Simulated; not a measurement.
# SiO2 (P3_121): Cr_Si, q = 0

How does the lattice of SiO2 (P3_121) respond to Cr_Si at charge 0, and which states lie at the filling edge? The model is a cell of 72 host atoms with 1 Si taken out and 1 Cr put in.

Main program and level: unnamed code; plane-wave PAW DFT, r2SCAN; relaxation and single points of a defect supercell.

## Step 1: Starting point

The cell holds 72 atoms: 23 Si, 48 O and 1 Cr. Cell: a = 9.842 Å, b = 9.842 Å, c = 10.833 Å, α = 90.0°, β = 90.0°, γ = 120.0°. It derives from SiO2 (space group P3_121). Nearest the centre at fractional (0.266, 0.266, 0.500): Cr10 at 0.00 Å, O9 at 1.61 Å, O14 at 1.61 Å, O16 at 1.62 Å, O4 at 1.62 Å, Si30 at 3.06 Å, Si38 at 3.06 Å, Si12 at 3.06 Å.

The host's dielectric constants go in as inputs: (2.49, 2.49, 2.52) for the electrons alone, (4.64, 4.64, 4.86) with the ions, computed on the host (DFPT, PBEsol, on the r2SCAN cell), and a cell off the functional's own equilibrium shifts the ionic part.

The cell's shortest repeat is 9.8 Å.

## Step 2: Geometry, r2SCAN

Each atom starts 0.05 Å or so off its site in a random direction: a symmetric start keeps its symmetry, and would miss off-centre moves and Jahn–Teller distortions. Forces are taken at one point at (¼, ¼, ¼).

File q0.relax/input.yaml:

```yaml
crystal:
  lattice:
    - [9.84220413, 0.0, 0.0]
    - [-4.92110207, 8.52359881, 0.0]
    - [0.0, 0.0, 10.83306953]
  atoms:
    - { symbol: Si, position: [0.26551436, 0.26551436, 0.0] }
    - { symbol: Si, position: [0.0, 0.23448564, 0.33333333] }
    - { symbol: Si, position: [0.23448564, 0.0, 0.16666667] }
    - { symbol: O, position: [0.13451903, 0.2066065, 0.39229212] }
    - { symbol: O, position: [0.2933935, 0.42791253, 0.05895878] }
    - { symbol: O, position: [0.07208747, 0.36548097, 0.22562545] }
    - { symbol: O, position: [0.2066065, 0.13451903, 0.10770788] }
    - { symbol: O, position: [0.36548097, 0.07208747, 0.27437455] }
    - { symbol: O, position: [0.42791253, 0.2933935, 0.44104122] }
    - { symbol: Cr, position: [0.26551436, 0.26551436, 0.5] }
    - { symbol: Si, position: [0.0, 0.23448564, 0.83333333] }
    - { symbol: Si, position: [0.23448564, 0.0, 0.66666667] }
    - { symbol: O, position: [0.13451903, 0.2066065, 0.89229212] }
    - { symbol: O, position: [0.2933935, 0.42791253, 0.55895878] }
    - { symbol: O, position: [0.07208747, 0.36548097, 0.72562545] }
    - { symbol: O, position: [0.2066065, 0.13451903, 0.60770788] }
    - { symbol: O, position: [0.36548097, 0.07208747, 0.77437455] }
    - { symbol: O, position: [0.42791253, 0.2933935, 0.94104122] }
    - { symbol: Si, position: [0.26551436, 0.76551436, 0.0] }
    - { symbol: Si, position: [0.0, 0.73448564, 0.33333333] }
    - { symbol: Si, position: [0.23448564, 0.5, 0.16666667] }
    - { symbol: O, position: [0.13451903, 0.7066065, 0.39229212] }
    - { symbol: O, position: [0.2933935, 0.92791253, 0.05895878] }
    - { symbol: O, position: [0.07208747, 0.86548097, 0.22562545] }
    - { symbol: O, position: [0.2066065, 0.63451903, 0.10770788] }
    - { symbol: O, position: [0.36548097, 0.57208747, 0.27437455] }
    - { symbol: O, position: [0.42791253, 0.7933935, 0.44104122] }
    - { symbol: Si, position: [0.26551436, 0.76551436, 0.5] }
    - { symbol: Si, position: [0.0, 0.73448564, 0.83333333] }
    - { symbol: Si, position: [0.23448564, 0.5, 0.66666667] }
    - { symbol: O, position: [0.13451903, 0.7066065, 0.89229212] }
    - { symbol: O, position: [0.2933935, 0.92791253, 0.55895878] }
    - { symbol: O, position: [0.07208747, 0.86548097, 0.72562545] }
    - { symbol: O, position: [0.2066065, 0.63451903, 0.60770788] }
    - { symbol: O, position: [0.36548097, 0.57208747, 0.77437455] }
    - { symbol: O, position: [0.42791253, 0.7933935, 0.94104122] }
    - { symbol: Si, position: [0.76551436, 0.26551436, 0.0] }
    - { symbol: Si, position: [0.5, 0.23448564, 0.33333333] }
    - { symbol: Si, position: [0.73448564, 0.0, 0.16666667] }
    - { symbol: O, position: [0.63451903, 0.2066065, 0.39229212] }
    - { symbol: O, position: [0.7933935, 0.42791253, 0.05895878] }
    - { symbol: O, position: [0.57208747, 0.36548097, 0.22562545] }
    - { symbol: O, position: [0.7066065, 0.13451903, 0.10770788] }
    - { symbol: O, position: [0.86548097, 0.07208747, 0.27437455] }
    - { symbol: O, position: [0.92791253, 0.2933935, 0.44104122] }
    - { symbol: Si, position: [0.76551436, 0.26551436, 0.5] }
    - { symbol: Si, position: [0.5, 0.23448564, 0.83333333] }
    - { symbol: Si, position: [0.73448564, 0.0, 0.66666667] }
    - { symbol: O, position: [0.63451903, 0.2066065, 0.89229212] }
    - { symbol: O, position: [0.7933935, 0.42791253, 0.55895878] }
    - { symbol: O, position: [0.57208747, 0.36548097, 0.72562545] }
    - { symbol: O, position: [0.7066065, 0.13451903, 0.60770788] }
    - { symbol: O, position: [0.86548097, 0.07208747, 0.77437455] }
    - { symbol: O, position: [0.92791253, 0.2933935, 0.94104122] }
    - { symbol: Si, position: [0.76551436, 0.76551436, 0.0] }
    - { symbol: Si, position: [0.5, 0.73448564, 0.33333333] }
    - { symbol: Si, position: [0.73448564, 0.5, 0.16666667] }
    - { symbol: O, position: [0.63451903, 0.7066065, 0.39229212] }
    - { symbol: O, position: [0.7933935, 0.92791253, 0.05895878] }
    - { symbol: O, position: [0.57208747, 0.86548097, 0.22562545] }
    - { symbol: O, position: [0.7066065, 0.63451903, 0.10770788] }
    - { symbol: O, position: [0.86548097, 0.57208747, 0.27437455] }
    - { symbol: O, position: [0.92791253, 0.7933935, 0.44104122] }
    - { symbol: Si, position: [0.76551436, 0.76551436, 0.5] }
    - { symbol: Si, position: [0.5, 0.73448564, 0.83333333] }
    - { symbol: Si, position: [0.73448564, 0.5, 0.66666667] }
    - { symbol: O, position: [0.63451903, 0.7066065, 0.89229212] }
    - { symbol: O, position: [0.7933935, 0.92791253, 0.55895878] }
    - { symbol: O, position: [0.57208747, 0.86548097, 0.72562545] }
    - { symbol: O, position: [0.7066065, 0.63451903, 0.60770788] }
    - { symbol: O, position: [0.86548097, 0.57208747, 0.77437455] }
    - { symbol: O, position: [0.92791253, 0.7933935, 0.94104122] }
  host:
    repeats: [2, 2, 2]
    atoms:
      - { symbol: Si, position: [0.53102872, 0.53102872, 0.0] }
      - { symbol: Si, position: [0.0, 0.46897128, 0.66666667] }
      # ... 7 more atoms of the perfect host
basis:
  ecutwfc: 500
  xc_grid: 2
hamiltonian:
  xc: r2scan
  pseudopotentials: { kind: paw, paw: { folder: soft_1 } }
kpoints:
  mp_grid: { grid: [1, 1, 1], shift: [0.25, 0.25, 0.25] }
scf:
  occupations: { method: fixed }
  max_iter: 80
output:
  forces: true
  charged_corrections:
    epsilon: [2.49, 2.49, 2.52]
    static_epsilon: [4.64, 4.64, 4.86]
    defect_position: [0.265514, 0.265514, 0.5]
relax:
  f_tol: 0.02
  max_steps: 80
  random_displacement: { amplitude: 0.05, seed: 2078 }
checkpoint:
  write: "../q0.relax.run"
  compress: false
  write_wavefunctions: true
  write_every: 100000
```

The run is started by

```console
dft run input.yaml --threads 4 --pin off --max-ram 15073MiB --backend cpu --events-out ev --progress --plain --runs-dir out
```

Numbers of over 12 decimals in the logs are rounded to 6 here.

What it wrote:

```text
[... repeated set-up lines and file paths are left out, and long positions are rounded to six places ...]
Engine: dft, aarch64-unknown-linux-gnu
Pseudopotentials: kind: paw
Pseudopotential: Si, paw, valence charge 4, recommended cutoff 500 eV (meta_gga), soft_1/Si.paw
Pseudopotential: O, paw, valence charge 6, recommended cutoff 500 eV (meta_gga), soft_1/O.paw
Pseudopotential: Cr, paw, valence charge 14, recommended cutoff 500 eV (meta_gga), soft_1/Cr.paw
Functional definition: r2SCAN
  parameter k0 = 0.174
  parameter k1 = 0.065
  parameter a1 = 4.9479
  exchange = r2scan_x(k0 = k0, k1 = k1, a1 = a1)
  correlation = r2scan_c
Crystal: 72 atoms, lattice volume = 908.797 Å³
Basis set: ecut = 500 eV, 23025 PW (Γ), exchange–correlation on 144×144×160 points (8 copies of the dense FFT grid, shifted against one another)
Bands: 269, of which v1, the nominal top of the filled ones, is band 197 counted from 1 (196 counted from 0)
Symmetry: 1 space group operations
k-points: 1
Non-local potential: Si, projectors of the file, l = 0: 2, l = 1: 2, l = 2: 1
Non-local potential: O, projectors of the file, l = 0: 2, l = 1: 2, l = 2: 1
Non-local potential: Cr, projectors of the file, l = 0: 3, l = 1: 2, l = 2: 3, l = 3: 1
PAW form: soft (Blöchl's): semilocal exchange-correlation on the pseudo side does not see the compensation charge
PAW frozen core: Si, regenerated for the run's functional (the file was generated under x = pbe(κ = 0.804, μ = 0.219515), c = pbe(β = 0.066725))
PAW frozen core: O, regenerated for the run's functional (the file was generated under x = pbe(κ = 0.804, μ = 0.219515), c = pbe(β = 0.066725))
PAW frozen core: Cr, regenerated for the run's functional (the file was generated under x = pbe(κ = 0.804, μ = 0.219515), c = pbe(β = 0.066725))
PAW one-centre angular grid: Si, 302 points (default); XC on 160 Gauss nodes
PAW one-centre angular grid: O, 302 points (default); XC on 160 Gauss nodes
PAW one-centre angular grid: Cr, 590 points (default); XC on 160 Gauss nodes
Initial density: superposition of atomic densities (chi_scale 0.1, normalization cell, long waves kept (reshape's long-wave potential 0.45 eV rms))
Initial wavefunctions: pseudopotential atomic-orbital guess
Functional: x = r2scan, c = r2scan; τ floored in thin density (d = 2e-4 eV/Å³)
SCF iter   1: F=—  HF=-45486.349608 eV  |F-HF|=—  |Δ(HF+E_count)|=         —  Δρ=1.29e-1  dr2=1.44e2  dr2_τ=1.58e1  ethr=3.10e-3  ⟨swp⟩=5.0  Hψ=873  notcnv=0  defer=68
preconditioner: auto → Resta (q_TF=auto, 2.374 Å⁻¹)  ε∞=2.7  [insulator: Δε(μ)=0.069 eV  Ē_g=18.674 eV  n_scr=212 (ndim 8)  ℏωp=24.2 eV  f_vac=0.005  ε∞_Penn≈2.7]
[...]
SCF 1 converged in 35 iterations: F = -45456.687772 eV  dr2 = 6.78e-6
[...]
relax step   1: F+E_penalty+E_count = -45456.68777212 eV  Δ(F+E_penalty+E_count) = +0.000e0 eV  max|allowed force component| = 7.570e0 eV/Å  Δτ_max = 0.0000 Å  (35 SCF iters, dr2 threshold 1.00e-5 eV, accepted)
[...]
relax step   2: F+E_penalty+E_count = -45459.18680371 eV  Δ(F+E_penalty+E_count) = -2.499e0 eV  max|allowed force component| = 2.888e0 eV/Å  Δτ_max = 0.0825 Å  (41 SCF iters, dr2 threshold 1.00e-4 eV, accepted)
[...]
relax step   3: F+E_penalty+E_count = -45460.56848056 eV  Δ(F+E_penalty+E_count) = -1.382e0 eV  max|allowed force component| = 2.483e-1 eV/Å  Δτ_max = 0.1540 Å  (42 SCF iters, dr2 threshold 1.00e-4 eV, accepted)
[...]
Step failed. What follows is not a result of the run: it is the report of the last solve that finished, which converged after 42 SCF iterations.
Free energy (F): -45460.568481 eV
Harris-Foulkes:  -45460.568484 eV  (|F-HF|=3.46e-6)
Internal energy: -45460.568481 eV  (E = F + TS)
E sigma→0 (E₀):  -45460.568481 eV
Fermi energy:    5.443084 eV
--- Per-component energies (eV) ---
  E_band       = -2266.956159
  E_kinetic    = 9646.064119
  E_local      = -25892.104903  (includes V_loc(G=0)·N_el)
  E_nonlocal   = 3013.002600
  E_hartree    = 9720.032628
  E_xc         = -4776.620514
  E_vxc        = -6329.906476  (∫ρ·V_xc dr)
  E_paw        = -21109.219151  (= ΣΔE_a)
  E_vpaw       = -2541.715343  (= ΣTr[D̂ρ^β])
  E_aug_tail   = 0.013920  (compensation charges beyond the density's cutoff)
  E_vtau       = 397.630183  (kinetic-family band-sum trace: ∫τ·v_τ [+ j·A + Jᵃ·Aᵃ] dr)
  E_ewald      = -16058.173716
  E_core_change = -3.563462  (= ΣΔE_core)
  E_smearing   = -0.000000  (= −TS)
  E_closure    = 0.000000  (closes the sum)
  Σ components = -45460.568481   (vs F -45460.568481, Δ=0.00e0)
--- Forces (eV/Å), atoms counted from 1 ---
  atom   1  Si     0.09060830     0.02613309     0.00933284
  atom   2  Si     0.01658318    -0.05132589     0.02597948
  [... 1 atom left out ...]
  atom   4  O     -0.02943595     0.01980798    -0.00184784
  [... 4 atoms left out ...]
  atom   9  O      0.07504003     0.05678931     0.07844745
  atom  10  Cr    -0.09219935    -0.24832283     0.01240887
  [... 1 atom left out ...]
  atom  12  Si    -0.02339766     0.04954309     0.01267502
  [... 1 atom left out ...]
  atom  14  O      0.00940591     0.13186840    -0.00188972
  [... 1 atom left out ...]
  atom  16  O      0.02494666     0.02760692    -0.05768049
  [... 13 atoms left out ...]
  atom  30  Si     0.04911019    -0.07200151     0.18913020
  [... 1 atom left out ...]
  atom  32  O     -0.03181926    -0.00253514     0.04417351
  [... 5 atoms left out ...]
  atom  38  Si    -0.07090766     0.05879291    -0.21369115
  [... 34 atoms left out ...]
  max |Σ_I F_I| component: 2.54e-3 eV/Å
--- Band table (eV) ---
  k-point 0: bands = ["-70.7226", "-40.9901", "-40.9561", "-40.7880", [... 261 left out ...] "14.9805", "15.0213", "15.1333", "15.2351"]
End of that report.
Error: did not converge after 80 iterations: dr2 = 5.77e-6 (threshold 1.00e-7), under the density mixer `msr1`, which `scf.mixing.algorithm: auto` chose by the deck's other keys (type `scf.mixing.algorithm: msr1` to keep it); [...]
[key lines of the parts left out:]
The SCF converged. Along the directions that its mixing steps explored, a Ritz value of the dielectric operator 1 − χ₀K read negative at each of the l
```

The job ended after 3.5 min (4 threads of Arm Neoverse V2, shared host; peak memory 1.9 GiB).

The run stopped without converging, so none of its numbers is a property of the system.

The program's message: “Error: did not converge after 80 iterations: dr2 = 5.77e-6 (threshold 1.00e-7), under the density mixer `msr1`, which `scf.mixing.algorithm: auto` chose by the deck's other keys (type `scf.mixing.algo …”

## Step 3: Relaxing the atoms

Random displacements of about 0.05 Å break the site symmetry at the start, so that the relaxation can reach a distorted minimum if there is one. Forces are taken at one point at (¼, ¼, ¼).

The mend: a small smearing, so that levels that cross can share an electron.

q0.relax_smeared/input.yaml, as its differences from q0.relax/input.yaml of step 2:

```diff
@@ -93,3 +93,3 @@
 scf:
-  occupations: { method: fixed }
+  occupations: { method: fermi_dirac, width: 0.01 }
   max_iter: 80
@@ -106,3 +106,3 @@
 checkpoint:
-  write: "../q0.relax.run"
+  write: "../q0.relax_smeared.run"
   compress: false
```

What it wrote:

```text
[...]
Crystal: 72 atoms, lattice volume = 908.797 Å³
Basis set: ecut = 500 eV, 23025 PW (Γ), exchange–correlation on 144×144×160 points (8 copies of the dense FFT grid, shifted against one another)
Bands: 269, of which v1, the nominal top of the filled ones, is band 197 counted from 1 (196 counted from 0)
Symmetry: 1 space group operations
k-points: 1
[...]
SCF iter   1: F=—  HF=-45486.352802 eV  |F-HF|=—  |Δ(HF+E_count)|=         —  Δρ=1.29e-1  dr2=1.44e2  dr2_τ=1.58e1  ethr=3.10e-3  ⟨swp⟩=6.0  Hψ=1086  notcnv=0  defer=62
[...]
SCF iter  21: F=-45456.709734 eV  HF=-45456.709734 eV  |F-HF|=5.46e-9  |Δ(HF+E_count)|=   6.08e-7  Δρ=1.32e-6  dr2=9.13e-9  dr2_τ=2.14e-9  ethr=2.54e-9  ⟨swp⟩=4.0  Hψ=550  notcnv=0
SCF 1 converged in 21 iterations: F = -45456.709734 eV  dr2 = 9.13e-9
[...]
relax step   1: F+E_penalty+E_count = -45456.70973404 eV  Δ(F+E_penalty+E_count) = +0.000e0 eV  max|allowed force component| = 7.566e0 eV/Å  Δτ_max = 0.0000 Å  (21 SCF iters, dr2 threshold 1.00e-5 eV, accepted)
[...]
relax step   2: F+E_penalty+E_count = -45459.20942603 eV  Δ(F+E_penalty+E_count) = -2.500e0 eV  max|allowed force component| = 2.882e0 eV/Å  Δτ_max = 0.0826 Å  (15 SCF iters, dr2 threshold 1.00e-4 eV, accepted)
relax step   3: F+E_penalty+E_count = -45460.59135607 eV  Δ(F+E_penalty+E_count) = -1.382e0 eV  max|allowed force component| = 2.448e-1 eV/Å  Δτ_max = 0.1528 Å  (25 SCF iters, dr2 threshold 1.00e-4 eV, accepted)
relax step   4: F+E_penalty+E_count = -45460.60607650 eV  Δ(F+E_penalty+E_count) = -1.472e-2 eV  max|allowed force component| = 3.998e-2 eV/Å  Δτ_max = 0.0324 Å  (19 SCF iters, dr2 threshold 3.75e-6 eV, accepted)
SCF iter   1: F=—  HF=-45460.604699 eV  |F-HF|=—  |Δ(HF+E_count)|=         —  Δρ=1.71e-3  dr2=8.91e-3  dr2_τ=2.95e-2  ethr=1.87e-5  ⟨swp⟩=5.0  Hψ=727  notcnv=0  defer=67
[...]
SCF iter  28: F=-45460.606994 eV  HF=-45460.606994 eV  |F-HF|=3.14e-8  |Δ(HF+E_count)|=   1.66e-8  Δρ=4.01e-6  dr2=4.97e-8  dr2_τ=6.34e-9  ethr=2.54e-11  ⟨swp⟩=2.0  Hψ=673  notcnv=0
SCF 5 converged in 28 iterations: F = -45460.606994 eV  dr2 = 4.97e-8
relax step   5: F+E_penalty+E_count = -45460.60699434 eV  Δ(F+E_penalty+E_count) = -9.178e-4 eV  max|allowed force component| = 1.585e-2 eV/Å  Δτ_max = 0.0070 Å  (28 SCF iters, accepted)
NSCF: frozen V_eff on 1 k-points
the band table was solved once a step of the walk had ended and its energy, with any forces and stress, was formed, with the checks that follow a solve (1318 applications of the Hamiltonian). They found nothing against the state; [...]
[...]
SCF iter   3: F=-45460.606994 eV  HF=-45460.606994 eV  |F-HF|=2.43e-8  |Δ(HF+E_count)|=   6.34e-7  Δρ=3.41e-6  dr2=3.64e-8  dr2_τ=2.59e-9  ethr=1.24e-11  ⟨swp⟩=2.0  Hψ=782  notcnv=0
SCF 6 converged in 3 iterations: F = -45460.606994 eV  dr2 = 3.64e-8
[...]
SCF converged after 3 iterations
Free energy (F): -45460.606994 eV
[...]
Internal energy: -45460.579921 eV  (E = F + TS)
E sigma→0 (E₀):  -45460.593458 eV
Entropy (-TS):   -0.027073 eV (-0.376 meV/atom)
Fermi energy:    5.460995 eV
[...]
--- Forces (eV/Å), atoms counted from 1 ---
  atom   1  Si     0.00012063     0.00099096     0.00460693
  atom   2  Si    -0.01213689    -0.00902245    -0.01089241
  [... 1 atom left out ...]
  atom   4  O      0.01187665     0.00214993     0.01104395
  [... 4 atoms left out ...]
  atom   9  O      0.00534748     0.00506178     0.00456021
  atom  10  Cr    -0.01531833    -0.01414720    -0.00548332
  [... 1 atom left out ...]
  atom  12  Si     0.00025328    -0.01269732     0.01475090
  [... 1 atom left out ...]
  atom  14  O      0.00567943    -0.00314127    -0.00156615
  [... 1 atom left out ...]
  atom  16  O     -0.00320105     0.00919633    -0.00893381
  [... 13 atoms left out ...]
  atom  30  Si     0.00289695     0.00532229     0.01038930
  [... 1 atom left out ...]
  atom  32  O      0.00437000    -0.00024551    -0.00352136
  [... 5 atoms left out ...]
  atom  38  Si    -0.00222976     0.00821906    -0.01585692
  [... 34 atoms left out ...]
  max |Σ_I F_I| component: 1.06e-3 eV/Å
--- Band table (eV) ---
[...]
--- Relaxed structure (5 steps of the walk, 5 accepted, 0 SCFs on fresh bases) ---
  F+E_penalty+E_count = -45460.60699434 eV   max|allowed force component| = 1.585e-2 eV/Å
  atoms:
    - { symbol: Si, position: [0.267500, 0.267498, -0.000552] }
    - { symbol: Si, position: [-0.002093, 0.232315, 0.328727] }
    [... 1 atom left out ...]
    - { symbol: O, position: [0.134660, 0.200487, 0.378682] }
    [... 4 atoms left out ...]
    - { symbol: O, position: [0.450011, 0.298428, 0.444875] }
    - { symbol: Cr, position: [0.270937, 0.271006, 0.499544] }
    [... 1 atom left out ...]
    - { symbol: Si, position: [0.232289, -0.002031, 0.670292] }
    [... 1 atom left out ...]
    - { symbol: O, position: [0.298325, 0.450232, 0.553934] }
    [... 1 atom left out ...]
    - { symbol: O, position: [0.200467, 0.134760, 0.620410] }
    [... 13 atoms left out ...]
    - { symbol: Si, position: [0.232248, 0.508024, 0.667943] }
    [... 1 atom left out ...]
    - { symbol: O, position: [0.292523, 0.934265, 0.556996] }
    [... 5 atoms left out ...]
    - { symbol: Si, position: [0.507947, 0.232284, 0.331007] }
    [... 34 atoms left out ...]
```

It took 2.9 min on 4 threads; peak memory 2.2 GiB.

Step by step:

| step | energy less that of the first step (eV) | largest force component (eV/Å) |
| --- | --- | --- |
| 1 | 0.0000 | 7.5660 |
| 2 | -2.4997 | 2.8816 |
| 3 | -3.8816 | 0.2448 |
| 4 | -3.8963 | 0.0400 |
| 5 | -3.8973 | 0.0159 |

The atoms that moved most (Å, from the sites as typed, ahead of the random displacement, the mean shift of all atoms taken out):

| atom | dx | dy | dz | length |
| --- | --- | --- | --- | --- |
| O14 | -0.060 | 0.193 | -0.049 | 0.208 |
| O9 | 0.194 | 0.046 | 0.047 | 0.205 |
| O16 | -0.060 | 0.005 | 0.143 | 0.155 |
| O4 | 0.033 | -0.049 | -0.142 | 0.154 |
| O34 | -0.081 | 0.083 | 0.067 | 0.134 |
| O40 | 0.111 | -0.028 | -0.066 | 0.132 |
| Si30 | -0.060 | 0.071 | 0.019 | 0.095 |
| Si38 | 0.091 | -0.016 | -0.020 | 0.094 |

The largest force component ends at 0.0159 eV/Å, within the tolerance of 0.02 eV/Å. The energy fell by 3.90 eV, counted from the randomly displaced start.

Neighbours of Cr10 at the end:

| atom | distance (Å) |
| --- | --- |
| O9 | 1.748 |
| O14 | 1.748 |
| O16 | 1.750 |
| O4 | 1.750 |
| Si12 | 3.125 |
| Si2 | 3.125 |
| Si30 | 3.131 |
| Si38 | 3.132 |

[end of part 1 of 2]

[Logs are printed without paths, hosts, clocks, repeated set-up lines and the standing remarks that a program may print on its own settings, such as how far it seeks lower states.]

[Hosts, paths, dates, database ids (printed as entryN), source tags and the programs' standing remarks are cut or masked in the printed files.]

[A defect's name tells the site on which it was built; relaxed atoms can leave that site.]

[For some hosts the program warned that the k-mesh of the response run may be too coarse for force constants and the static dielectric constant; such warnings are not shown here.]
